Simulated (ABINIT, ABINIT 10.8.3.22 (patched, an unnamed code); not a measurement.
## LiCl (Fm-3m): changed settings of a GW run in ABINIT

What do changed inputs do to GW on LiCl (Fm-3m)?

Method: LDA and many-body steps on it, plane waves, in ABINIT 10.8.3.22 (patched build).

This is a report of a sequence of runs, with most program output left out.

The database entry behind the starting cell differs from later determinations by our own check (0.1 to 0.3 % short, probably kX units), so it need not match the best structure at ambient conditions.

## Step 1: The structure

It takes space group Fm-3m (No. 225, cubic). Conventional cell: a = 5.130 Å, b = 5.130 Å, c = 5.130 Å, α = 90.00°, β = 90.00°, γ = 90.00°. Nearest to Li lie 6 Cl at 2.56 Å. Nearest to Cl lie 6 Li at 2.56 Å. Farther neighbours and most contacts between anions are not listed.

The cell and positions come from the Crystallography Open Database and are kept as given unless a step says otherwise.

## Step 2: Screening, 4×4×4 mesh, 68 bands, screening to 141.5 eV

This step: ABINIT 10.8.3.22 (patched build); RPA screening on LDA, plane waves, norm-conserving pseudopotentials.

The RPA dielectric matrix is built and inverted for each q.

Contents of run.abi:

```
acell 3*1.0 Angstrom
rprim 
  0.000000000000 2.564770000000 2.564770000000
  2.564770000000 0.000000000000 2.564770000000
  2.564770000000 2.564770000000 -0.000000000000
ntypat 2
znucl 3 17
natom 2
typat 1 2
xred 
  0.000000000000 0.000000000000 0.000000000000
  0.500000000000 0.500000000000 0.500000000000
pp_dirpath "pseudos"
pseudos "Li.upf, Cl.upf"
ecut 33
ngkpt 4 4 4
nshiftk 1
shiftk 0 0 0
kptopt 1
chksymbreak 0
istwfk *1
occopt 1
irdwfk 1
optdriver 3
nband 68
ecuteps 5.2
inclvkb 2
awtr 1
symchi 1
indata_prefix "in"
outdata_prefix "out"
tmpdata_prefix "tmp"
```

Command:

```console
> abinit run.abi > log
```

Run time: 12 s. Hardware: 1 MPI rank of Arm Neoverse V2, shared host; peak memory 0.21 GiB.

Numbers from this step:

```
ε∞ with local fields, on this mesh, along the program's q direction : 2.996
the same without local fields                                       : 3.511
plasma frequency                                                    : 20.21 eV
plane waves in the screening matrix                                 : 137
```

Local fields lower ε∞ by 15 %. On a Γ-centred mesh this coarse the value itself is usually too large, while a short band sum pulls it down.

## Step 3: Base

The self-energy is evaluated for the states that the input lists, and the levels follow from it, in one-shot runs by the linearised quasiparticle equation.

This step: G0W0 on LDA, plane waves, norm-conserving pseudopotentials.

Changes to run.abi since step 2:

```diff
@@ -23,8 +23,15 @@
 irdwfk 1
-optdriver 3
+optdriver 4
 nband 68
+gwcalctyp 0
+ecutsigx 33
+symsigma 1
+nkptgw 1
+kptgw 
+  0.0000000000 0.0000000000 0.0000000000
+bdgw 
+  3 9
 ecuteps 5.2
-inclvkb 2
-awtr 1
-symchi 1
+irdscr 1
+ppmodel 1
 indata_prefix "in"
```

Command:

```console
> abinit run.abi > log
```

It took 4.5 s on 1 MPI rank; peak memory 0.22 GiB.

This step gave:

* G0W0 gap on the points computed: 8.883 eV
* starting gap on the mesh: 5.989 eV
* k of the valence top: 0, 0, 0
* k of the conduction bottom: 0, 0, 0
* Z at the valence top: 0.801
* Z at the conduction bottom: 0.843
* least direct G0W0 gap on the computed points: 8.883 eV

The gap on the mesh goes from 5.99 eV to 8.88 eV, a correction of +2.89 eV.

## Step 4: No symmetry in the self-energy

Changes to run.abi since step 3:

```diff
@@ -27,3 +27,3 @@
 ecutsigx 33
-symsigma 1
+symsigma 0
 nkptgw 1
```

Command:

```console
> abinit run.abi > log
```

Run time: 26 s. Hardware: 1 MPI rank; peak memory 0.22 GiB.

Numbers from this step:

```yaml
g0w0_gap_on_the_points_computed: 8.883 eV
starting_gap_on_the_mesh: 5.989 eV
k_of_the_valence_top: 0, 0, 0
k_of_the_conduction_bottom: 0, 0, 0
z_at_the_valence_top: 0.801
z_at_the_conduction_bottom: 0.843
least_direct_g0w0_gap_on_the_computed_points: 8.883 eV
```

Against G0W0 in ABINIT (4×4×4 mesh, 68 bands, screening to 141.5 eV, Godby-Needs plasmon pole), the gap moves by +0.000 eV.

## Step 5: Point off the mesh

Changes to run.abi since step 4:

```diff
@@ -27,8 +27,8 @@
 ecutsigx 33
-symsigma 0
+symsigma 1
 nkptgw 1
 kptgw 
-  0.0000000000 0.0000000000 0.0000000000
+  0.137 0.291 0
 bdgw 
-  3 9
+  5 6
 ecuteps 5.2
```

Command:

```console
> abinit run.abi > log
```

Run time: 0.87 s. Hardware: 1 MPI rank; peak memory 0.05 GiB.

The run stopped with an error after 0.87 s.

The program's words: k-point [ 1.3700E-01,  2.9100E-01,  0.0000E+00]  not in the list of k points treated in the preparatory SCF run. Change kptgw, or shiftk of previous run.

The fault put into this input: point off the mesh.

## Step 6: The runs together

Times are wall times on 1 MPI rank of Arm Neoverse V2, shared host, good to a factor of about two. A run's time includes the screening step that it read.

| run | mesh | bands | screening cutoff (eV) | DFT gap (eV) | gap on the mesh (eV) | direct (eV) | ε∞ used | time |
| --- | --- | --- | --- | --- | --- | --- | --- | --- |
| base | 4×4×4 | 68 | 141.5 | 5.989 | 8.883 | 8.883 | 3.00 | 16 s |
| no symmetry in the self-energy | 4×4×4 | 68 | 141.5 | 5.989 | 8.883 | 8.883 | 3.00 | 38 s |

## Step 7: Summary of results

```yaml
base: 8.883 eV
no_symmetry_in_the_self_energy: 8.883 eV
known_limits: not at the basis limit; coarse k mesh
```

No symmetry in the self-energy: no change against base (keys changed: symsigma). Bands and cutoff are finite, so the gap is not at the basis limit. The miss can reach some tenths of an eV and take either sign; the mesh is an error of its own. In the G0W0 runs levels were corrected at 1 k point alone, so a gap called «on the mesh» is the least over those, and an edge elsewhere would be missed. The 4×4×4 mesh is coarse for this cell, which bears on the long-range parts of exchange and screening.

[Paths, hosts, dates, memory and timing lines, banners, echoed tables and standing remarks are left out of the program output.]

[Logs are printed without paths, hosts, clocks, repeated set-up lines and the standing remarks that a program may print on its own settings, such as how far it seeks lower states.]

[Runs of the session that timed out or met a known fault of the program may be left out.]

[Hosts, paths, dates, database ids (printed as entryN), source tags and the programs' standing remarks are cut or masked in the printed files.]

[G0W0 gaps are taken among the corrected bands and points alone; a level outside them can change the order at an edge.]

[Where the unnamed code stands beside ABINIT at settings called matched, ABINIT's density can come from a denser mesh and the files from another edition; pairs whose starting gaps differed by over 0.03 eV were left out, so agreement reads better than it is.]
